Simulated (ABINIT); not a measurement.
# Ca2Ge (Fm-3m): a self-consistent loop beyond G0W0, cycle by cycle

How far does self-consistency move the gap of Ca2Ge (Fm-3m)?

Calculated with ABINIT 10.8.3; LDA and many-body steps on it, plane waves.

## (1) The starting structure

The structure is cubic, space group Fm-3m (No. 225). Conventional cell: a = 7.187 Å, b = 7.187 Å, c = 7.187 Å, α = 90.00°, β = 90.00°, γ = 90.00°. Ca has 4 Ge at 3.11 Å nearest. Ge has 8 Ca at 3.11 Å nearest. Farther neighbours are not listed.

The cell and positions are those that the Materials Project relaxed with its own functionals (PBE, PBE+U or r2SCAN), kept fixed.

## (2) Empty states on the mesh, 2×2×2 mesh, 90 bands

This step: ABINIT 10.8.3; DFT, LDA, plane waves, norm-conserving pseudopotentials.

The sums over transitions need many empty states on a uniform mesh; this step solves for them.

run.abi reads:

```
acell 3*1.0 Angstrom
rprim 
  -0.000000000000 3.593705330000 3.593705330000
  3.593705330000 -0.000000000000 3.593705330000
  3.593705330000 3.593705330000 -0.000000000000
ntypat 2
znucl 20 32
natom 3
typat 1 1 2
xred 
  0.750000000000 0.750000000000 0.750000000000
  0.250000000000 0.250000000000 0.250000000000
  0.000000000000 0.000000000000 0.000000000000
pp_dirpath "pseudos"
pseudos "Ca.upf, Ge.upf"
ecut 56
ngkpt 2 2 2
nshiftk 1
shiftk 0 0 0
kptopt 1
chksymbreak 0
iscf -2
irdden 1
istwfk *1
nband 90
nbdbuf 8
tolwfr 1e-09
nstep 60
prtvol 0
indata_prefix "in"
outdata_prefix "out"
tmpdata_prefix "tmp"
```

On the command line:

```sh
> OMP_NUM_THREADS=1 mpirun -n 4 abinit run.abi > log
```

Numbers of over 12 decimals in the logs are rounded to 6 here.

What it wrote:

```text
.Version 10.8.3 of ABINIT. v10.8.2 released Aug 2026.

 Symmetries : space group Fm -3 m (#225); Bravais cF (face-center cubic)
[... echo of the input left out ...]
== DATASET  1 ==================================================================
-   mpi_nproc: 4, omp_nthreads: 1 (-1 if OMP is not activated)
-    --> not optimal distribution: autoparal keyword recommended in input file <--

--- !DatasetInfo
iteration_state: {dtset: 1, }
dimensions: {natom: 3, nkpt: 3, mband: 90, nsppol: 1, nspinor: 1, nspden: 1, mpw: 12558, }
cutoff_energies: {ecut:  56.0, pawecutdg:  -1.0, }
[...]
1.21267    1.29870    1.29870    1.29870    1.30724    1.30724    1.30724    1.36436
   1.36436    1.39693    1.39693    1.39693    1.47225    1.61244    1.64280    1.64280
   1.64362    1.68472
 prteigrs : prtvol=0 or 1, do not print more k-points.

== END DATASET(S) ==============================================================
================================================================================

 -outvars: echo values of variables after computation  --------
            nband          90
             nkpt           3
          spgroup         225
 [... the other variables as echoed above ...]

 Calculation completed.
```

It took 32 s on 4 MPI ranks of Intel Xeon Platinum 8488C (Sapphire Rapids), shared host; peak memory 0.49 GiB.

Numbers from this step:

```yaml
gap: 0.5480 eV
k_of_the_valence_top: 0.5, 0.5, 0
k_of_the_conduction_bottom: 0.5, 0.5, 0
least_direct_gap: 0.5480 eV
k_points_computed: 3
lowest_point_of_the_top_converged_band_above_the_valence_top: 34.05 eV
```

On this mesh the gap is 0.548 eV.

The density comes from a self-consistent run that is not shown.

## (3) Screening, 2×2×2 mesh, 82 bands, screening to 106.1 eV

The RPA dielectric matrix is built and inverted for each q.

This step: RPA screening on LDA, plane waves, norm-conserving pseudopotentials.

Edit run.abi of step 2 so:

```diff
@@ -21,10 +21,11 @@
 chksymbreak 0
-iscf -2
-irdden 1
 istwfk *1
-nband 90
-nbdbuf 8
-tolwfr 1e-09
-nstep 60
-prtvol 0
+occopt 1
+irdwfk 1
+optdriver 3
+nband 82
+ecuteps 3.9
+inclvkb 2
+awtr 1
+symchi 1
 indata_prefix "in"
```

What it wrote:

```text
.Version 10.8.3 of ABINIT. v10.8.2 released Aug 2026.

 Symmetries : space group Fm -3 m (#225); Bravais cF (face-center cubic)
[... echo of the input left out ...]
== DATASET  1 ==================================================================
-   mpi_nproc: 4, omp_nthreads: 1 (-1 if OMP is not activated)

--- !DatasetInfo
iteration_state: {dtset: 1, }
dimensions: {natom: 3, nkpt: 3, mband: 82, nsppol: 1, nspinor: 1, nspden: 1, mpw: 12558, }
cutoff_energies: {ecut:  56.0, pawecutdg:  -1.0, }
electrons: {nelect:   4.20000000E+01, charge:   0.00000000E+00, occopt:   1.00000000E+00, tsmear:   1.00000000E-02, }

 SCREENING: Calculation of the susceptibility and dielectric matrices

 Based on a program developped by R.W. Godby, V. Olevano, G. Onida, and L. Reining.
 Incorporated in ABINIT by V. Olevano, G.-M. Rignanese, and M. Torrent.
.Using double precision arithmetic ; gwpc =  8

[... cell and pseudopotentials left out ...]
--------------------------------------------------------------------------------

 ==== K-mesh for the wavefunctions ====
 Number of points in the irreducible wedge :     3
[... list of points left out ...]
 Together with 48 symmetry operations and time-reversal symmetry
 yields     8 points in the full Brillouin Zone.

 ==== Q-mesh for the screening function ====
 Number of points in the irreducible wedge :     3
[... list of points left out ...]
 Together with 48 symmetry operations and time-reversal symmetry
 yields     8 points in the full Brillouin Zone.

 setmesh: FFT mesh size selected  =    45x   45x   45
          total number of points  =        91125

 vcoul_init : cutoff-mode = AUXILIARY_FUNCTION
 q-points for optical limit:   1
     1)      0.000010    0.000020    0.000030

- screening: taking advantage of time-reversal symmetry
- Maximum band index for partially occupied states nbvw = 21
- Remaining bands to be divided among processors   nbcw = 61
- Number of bands treated by each node ~15

 Number of electrons calculated from density =   42.0000; Expected =   42.0000
 average of density, n =  0.067049
 r_s =    1.5270
 omega_plasma =   24.9777 [eV]

 calculating chi0 at frequencies [eV] :
  1    0.000000E+00    0.000000E+00
  2    0.000000E+00    2.497775E+01

--------------------------------------------------------------------------------
  q-point number  1        q = ( 0.000000, 0.000000, 0.000000) [r.l.u.]
--------------------------------------------------------------------------------
[... chi0 elements left out ...]
 For q-point:  0.000010 0.000020 0.000030
  dielectric constant =  63.5774
  dielectric constant without local fields =  84.1647

  Average fulfillment of the sum rule on Im[epsilon] for q-point    1 :     37.11  [%]
[... wings left out ...]
  q-point number  2        q = ( 0.500000, 0.000000, 0.000000) [r.l.u.]
--------------------------------------------------------------------------------
[... chi0 elements left out ...]
  Average fulfillment of the sum rule on Im[epsilon] for q-point    2 :     41.16  [%]

 [... 1 further q-points ...]
```

Run time: 13 s. Hardware: 4 MPI ranks; peak memory 1.4 GiB.

Numbers from this step:

```yaml
eps_infinity_with_local_fields_on_this_mesh_along_the_program_s_q_direction: 63.58
the_same_without_local_fields: 84.16
plasma_frequency: 24.98 eV
plane_waves_in_the_screening_matrix: 259
```

Local fields lower ε∞ by 24 %. On a Γ-centred mesh this coarse the value itself is usually too large, while a short band sum pulls it down.

## (4) G0W0

The self-energy is evaluated for the states that the input lists, and the levels follow from it, in one-shot runs by the linearised quasiparticle equation.

This step: G0W0 on LDA, plane waves, norm-conserving pseudopotentials.

Edit run.abi of step 3 so:

```diff
@@ -24,8 +24,17 @@
 irdwfk 1
-optdriver 3
+optdriver 4
 nband 82
+gwcalctyp 0
+ecutsigx 56
+symsigma 1
+nkptgw 2
+kptgw 
+  0.5000000000 0.5000000000 0.0000000000
+  0.0000000000 0.0000000000 0.0000000000
+bdgw 
+  20 23
+  19 24
 ecuteps 3.9
-inclvkb 2
-awtr 1
-symchi 1
+irdscr 1
+ppmodel 1
 indata_prefix "in"
```

What it wrote:

```text
.Version 10.8.3 of ABINIT. v10.8.2 released Aug 2026.

 Symmetries : space group Fm -3 m (#225); Bravais cF (face-center cubic)
[... echo of the input left out ...]
== DATASET  1 ==================================================================
-   mpi_nproc: 4, omp_nthreads: 1 (-1 if OMP is not activated)

--- !DatasetInfo
iteration_state: {dtset: 1, }
dimensions: {natom: 3, nkpt: 3, mband: 82, nsppol: 1, nspinor: 1, nspden: 1, mpw: 12558, }
cutoff_energies: {ecut:  56.0, pawecutdg:  -1.0, }
electrons: {nelect:   4.20000000E+01, charge:   0.00000000E+00, occopt:   1.00000000E+00, tsmear:   1.00000000E-02, }

 SIGMA: Calculation of the GW corrections

 Based on a program developped by R.W. Godby, V. Olevano, G. Onida, and L. Reining.
 Incorporated in ABINIT by V. Olevano, G.-M. Rignanese, and M. Torrent.
.Using double precision arithmetic ; gwpc =  8

[... cell and pseudopotentials left out ...]
--------------------------------------------------------------------------------

 ==== K-mesh for the wavefunctions ====
 Number of points in the irreducible wedge :     3
[... list of points left out ...]
 Together with 48 symmetry operations and time-reversal symmetry
 yields     8 points in the full Brillouin Zone.

 ==== Q-mesh for screening function ====
 Number of points in the irreducible wedge :     3
[... list of points left out ...]
 Together with 48 symmetry operations and time-reversal symmetry
 yields     8 points in the full Brillouin Zone.

 vcoul_init : cutoff-mode = AUXILIARY_FUNCTION
 q-points for optical limit:   1
     1)      0.000010    0.000020    0.000030
 setmesh: FFT mesh size selected  =    72x   72x   72
          total number of points  =       373248

 Number of electrons calculated from density =   42.0000; Expected =   42.0000
 average of density, n =  0.067049
 r_s =    1.5270
 omega_plasma =   24.9777 [eV]

 === KS Band Gaps ===
  >>>> For spin  1
   Minimum direct gap =   0.5479 [eV], located at k-point      :   0.5000  0.5000  0.0000
   Fundamental gap    =   0.5479 [eV], Top of valence bands at :   0.5000  0.5000  0.0000
                                       Bottom of conduction at :   0.5000  0.5000  0.0000
 SIGMA fundamental parameters:
 PLASMON POLE MODEL  1
 number of plane-waves for SigmaX                12507
 number of plane-waves for SigmaC and W            259
 number of plane-waves for wavefunctions         12507
 number of bands                                    82
 number of independent spin polarizations            1
 number of spinorial components                      1
 number of k-points in IBZ                           3
 number of q-points in IBZ                           3
 number of symmetry operations                      48
 number of k-points in BZ                            8
 number of q-points in BZ                            8
 number of frequencies for dSigma/dE                 9
 frequency step for dSigma/dE [eV]                0.25
 number of omega for Sigma on real axis              0
 max omega for Sigma on real axis  [eV]           0.00
 zcut for avoiding poles [eV]                     0.10

 EPSILON^-1 parameters (SCR file):
 dimension of the eps^-1 matrix on file            259
 dimension of the eps^-1 matrix used               259
 number of plane-waves for wavefunctions         12507
 number of bands                                    82
 number of q-points in IBZ                           3
 number of frequencies                               2
 number of real frequencies                          1
 number of imag frequencies                          1

 matrix elements of self-energy operator (all in [eV])

 Perturbative Calculation

--- !SelfEnergy_ee
iteration_state: {dtset: 1, }
kpoint     : [   0.500,    0.500,    0.000, ]
spin       : 1
KS_gap     :    0.548
QP_gap     :    0.914
Delta_QP_KS:    0.366
data: !SigmaeeData |
     Band     E0 <VxcDFT>   SigX SigC(E0)      Z dSigC/dE  Sig(E)    E-E0       E
       20   3.964 -11.013 -12.248   1.419   0.773  -0.294 -10.870   0.143   4.107
       21   3.964 -11.013 -12.248   1.419   0.773  -0.294 -10.870   0.143   4.107
       22   4.512  -8.204  -3.959  -3.598   0.787  -0.271  -7.695   0.509   5.021
       23   5.608 -10.782  -5.328  -4.086   0.776  -0.289  -9.720   1.062   6.669

--- !SelfEnergy_ee
iteration_state: {dtset: 1, }
kpoint     : [   0.000,    0.000,    0.000, ]
spin       : 1
KS_gap     :    1.562
QP_gap     :    1.823
Delta_QP_KS:    0.260
data: !SigmaeeData |
     Band     E0 <VxcDFT>   SigX SigC(E0)      Z dSigC/dE  Sig(E)    E-E0       E
       19   3.569 -11.205 -11.894   1.198   0.771  -0.297 -10.813   0.393   3.961
       20   3.569 -11.205 -11.894   1.198   0.771  -0.297 -10.813   0.393   3.961
       21   3.569 -11.205 -11.894   1.198   0.771  -0.297 -10.813   0.393   3.961
       22   5.131  -9.375  -4.930  -3.615   0.787  -0.271  -8.722   0.653   5.784
       23   5.776 -11.864  -5.826  -4.262   0.771  -0.297 -10.494   1.369   7.145
       24   5.776 -11.864  -5.826  -4.262   0.771  -0.297 -10.494   1.369   7.145

== END DATASET(S) ==============================================================
================================================================================

 -outvars: echo values of variables after computation  --------
           etotal      0.0000000000E+00
            nband          82
             nkpt           3
          spgroup         225
 [... the other variables as echoed above ...]

 Calculation completed.
```

The job ended after 8.4 s (4 MPI ranks; peak memory 1.4 GiB).

This step gave:

* G0W0 gap on the points computed: 0.9140 eV
* starting gap on the mesh: 0.5480 eV
* k of the valence top: 0.5, 0.5, 0
* k of the conduction bottom: 0.5, 0.5, 0
* Z at the valence top: 0.773
* Z at the conduction bottom: 0.787
* least direct G0W0 gap on the computed points: 0.9140 eV

The gap on the mesh goes from 0.55 eV to 0.91 eV, a correction of +0.37 eV.

## (5) evGW0, cycle 1

This step: evGW0 on LDA, plane waves, norm-conserving pseudopotentials.

Edit run.abi of step 4 so:

```diff
@@ -26,12 +26,14 @@
 nband 82
-gwcalctyp 0
+gwcalctyp 10
 ecutsigx 56
 symsigma 1
-nkptgw 2
+nkptgw 3
 kptgw 
+  0.0000000000 0.0000000000 0.0000000000
+  0.5000000000 0.0000000000 0.0000000000
   0.5000000000 0.5000000000 0.0000000000
-  0.0000000000 0.0000000000 0.0000000000
 bdgw 
-  20 23
-  19 24
+  18 30
+  18 30
+  18 30
 ecuteps 3.9
```

What it wrote:

```text
.Version 10.8.3 of ABINIT. v10.8.2 released Aug 2026.

 Symmetries : space group Fm -3 m (#225); Bravais cF (face-center cubic)
[... echo of the input left out ...]
== DATASET  1 ==================================================================
-   mpi_nproc: 4, omp_nthreads: 1 (-1 if OMP is not activated)

--- !DatasetInfo
iteration_state: {dtset: 1, }
dimensions: {natom: 3, nkpt: 3, mband: 82, nsppol: 1, nspinor: 1, nspden: 1, mpw: 12558, }
cutoff_energies: {ecut:  56.0, pawecutdg:  -1.0, }
electrons: {nelect:   4.20000000E+01, charge:   0.00000000E+00, occopt:   1.00000000E+00, tsmear:   1.00000000E-02, }

 SIGMA: Calculation of the GW corrections

 Based on a program developped by R.W. Godby, V. Olevano, G. Onida, and L. Reining.
 Incorporated in ABINIT by V. Olevano, G.-M. Rignanese, and M. Torrent.
.Using double precision arithmetic ; gwpc =  8

[... cell and pseudopotentials left out ...]
--------------------------------------------------------------------------------

 ==== K-mesh for the wavefunctions ====
 Number of points in the irreducible wedge :     3
[... list of points left out ...]
 Together with 48 symmetry operations and time-reversal symmetry
 yields     8 points in the full Brillouin Zone.

 ==== Q-mesh for screening function ====
 Number of points in the irreducible wedge :     3
[... list of points left out ...]
 Together with 48 symmetry operations and time-reversal symmetry
 yields     8 points in the full Brillouin Zone.

 vcoul_init : cutoff-mode = AUXILIARY_FUNCTION
 q-points for optical limit:   1
     1)      0.000010    0.000020    0.000030
 setmesh: FFT mesh size selected  =    72x   72x   72
          total number of points  =       373248

 Number of electrons calculated from density =   42.0000; Expected =   42.0000
[...]
--- !SelfEnergy_ee
iteration_state: {dtset: 1, }
kpoint     : [   0.500,    0.000,    0.000, ]
spin       : 1
KS_gap     :    2.468
QP_gap     :    3.227
Delta_QP_KS:    0.759
data: !SigmaeeData |
     Band     E_DFT   <VxcDFT>   E(N-1)  <Hhartree>   SigX  SigC[E(N-1)]    Z     dSigC/dE  Sig[E(N)]  DeltaE  E(N)_pert E(N)_diago
[...]
--- !SelfEnergy_ee
iteration_state: {dtset: 1, }
kpoint     : [   0.500,    0.500,    0.000, ]
spin       : 1
KS_gap     :    0.548
QP_gap     :    0.914
Delta_QP_KS:    0.366
data: !SigmaeeData |
     Band     E_DFT   <VxcDFT>   E(N-1)  <Hhartree>   SigX  SigC[E(N-1)]    Z     dSigC/dE  Sig[E(N)]  DeltaE  E(N)_pert E(N)_diago
[...]
29     9.209   -16.167     9.209    25.376    -8.115    -5.163     0.741    -0.350   -14.027     2.140    11.349    12.099
       30     9.635   -16.005     9.635    25.640    -8.062    -5.140     0.734    -0.362   -13.947     2.058    11.692    12.438

 New Fermi energy :        1.744144E-01 Ha ,    4.746058E+00 eV

 === QP Band Gaps ===
  >>>> For spin  1
   Minimum direct gap =   1.0099 [eV], located at k-point      :   0.5000  0.5000  0.0000
   Fundamental gap    =   0.8250 [eV], Top of valence bands at :   0.5000  0.0000  0.0000
                                       Bottom of conduction at :   0.5000  0.5000  0.0000

 writing QP data on file : out_QPS

 Convergence of QP corrections
 >>>>> For spin  1 <<<<<
.  kptgw no:  1; Maximum DeltaE = (   0.000   0.000) for band index: 10
.  kptgw no:  2; Maximum DeltaE = (   1.695   0.000) for band index: 13
.  kptgw no:  3; Maximum DeltaE = (   1.095  -0.000) for band index: 12

== END DATASET(S) ==============================================================
================================================================================

 -outvars: echo values of variables after computation  --------
           etotal      0.0000000000E+00
            nband          82
             nkpt           3
          spgroup         225
 [... the other variables as echoed above ...]

 Calculation completed.
```

Wall time 22 s (4 MPI ranks); peak memory 2.4 GiB; 88 s of CPU time.

Numbers from this step:

- quasiparticle gap on the points computed: 0.8250 eV
- gap of the density functional on the mesh: 0.5480 eV
- k of the valence top: 0.5, 0, 0
- k of the conduction bottom: 0.5, 0.5, 0
- Z at the valence top: 0.772
- Z at the conduction bottom: 0.787
- least direct quasiparticle gap on the computed points: 1.010 eV

Against G0W0 in ABINIT (2×2×2 mesh, 82 bands, screening to 106.1 eV, Godby-Needs plasmon pole), the gap moves by −0.089 eV. This first cycle still uses the starting levels; it takes the full correction, at all points of the mesh, and its linearised value is 0.788 eV, which differs from the one-shot value, so the two runs differ in points or set-up as well.

## (6) evGW0, cycle 2

The corrected levels of the last cycle go back in.

Edit run.abi of step 5 so:

```diff
@@ -41,2 +41,3 @@
 ppmodel 1
+irdqps 1
 indata_prefix "in"
```

What it wrote:

```text
.Version 10.8.3 of ABINIT. v10.8.2 released Aug 2026.

 Symmetries : space group Fm -3 m (#225); Bravais cF (face-center cubic)
[... echo of the input left out ...]
== DATASET  1 ==================================================================
-   mpi_nproc: 4, omp_nthreads: 1 (-1 if OMP is not activated)

--- !DatasetInfo
iteration_state: {dtset: 1, }
dimensions: {natom: 3, nkpt: 3, mband: 82, nsppol: 1, nspinor: 1, nspden: 1, mpw: 12558, }
cutoff_energies: {ecut:  56.0, pawecutdg:  -1.0, }
[...]
Convergence of QP corrections
 >>>>> For spin  1 <<<<<
.  kptgw no:  1; Maximum DeltaE = (   0.000   0.000) for band index: 11
.  kptgw no:  2; Maximum DeltaE = (  -0.047   0.001) for band index: 13
.  kptgw no:  3; Maximum DeltaE = (  -0.168   0.001) for band index: 13

== END DATASET(S) ==============================================================
================================================================================

 -outvars: echo values of variables after computation  --------
           etotal      0.0000000000E+00
            nband          82
             nkpt           3
          spgroup         225
 [... the other variables as echoed above ...]

 Calculation completed.
```

Elapsed: 22 s, on 4 MPI ranks; peak memory 2.6 GiB.

This step gave:

```
quasiparticle gap on the points computed              : 0.8170 eV
gap of the density functional on the mesh             : 0.5480 eV
k of the valence top                                  : 0.5, 0, 0
k of the conduction bottom                            : 0.5, 0.5, 0
least direct quasiparticle gap on the computed points : 0.9730 eV
```

Against the cycle before, the gap moves by −0.008 eV.

(Part 1 of 3 ends here.)

[Paths, hosts, dates, memory and timing lines, banners, echoed tables and standing remarks are left out of the program output.]

[Logs are printed without paths, hosts, clocks, repeated set-up lines and the standing remarks that a program may print on its own settings, such as how far it seeks lower states.]

[Runs of the session that timed out or met a known fault of the program may be left out.]

[Hosts, paths, dates, database ids (printed as entryN), source tags and the programs' standing remarks are cut or masked in the printed files.]

[G0W0 gaps are taken among the corrected bands and points alone; a level outside them can change the order at an edge.]

[Where the unnamed code stands beside ABINIT at settings called matched, ABINIT's density can come from a denser mesh and the files from another edition; pairs whose starting gaps differed by over 0.03 eV were left out, so agreement reads better than it is.]
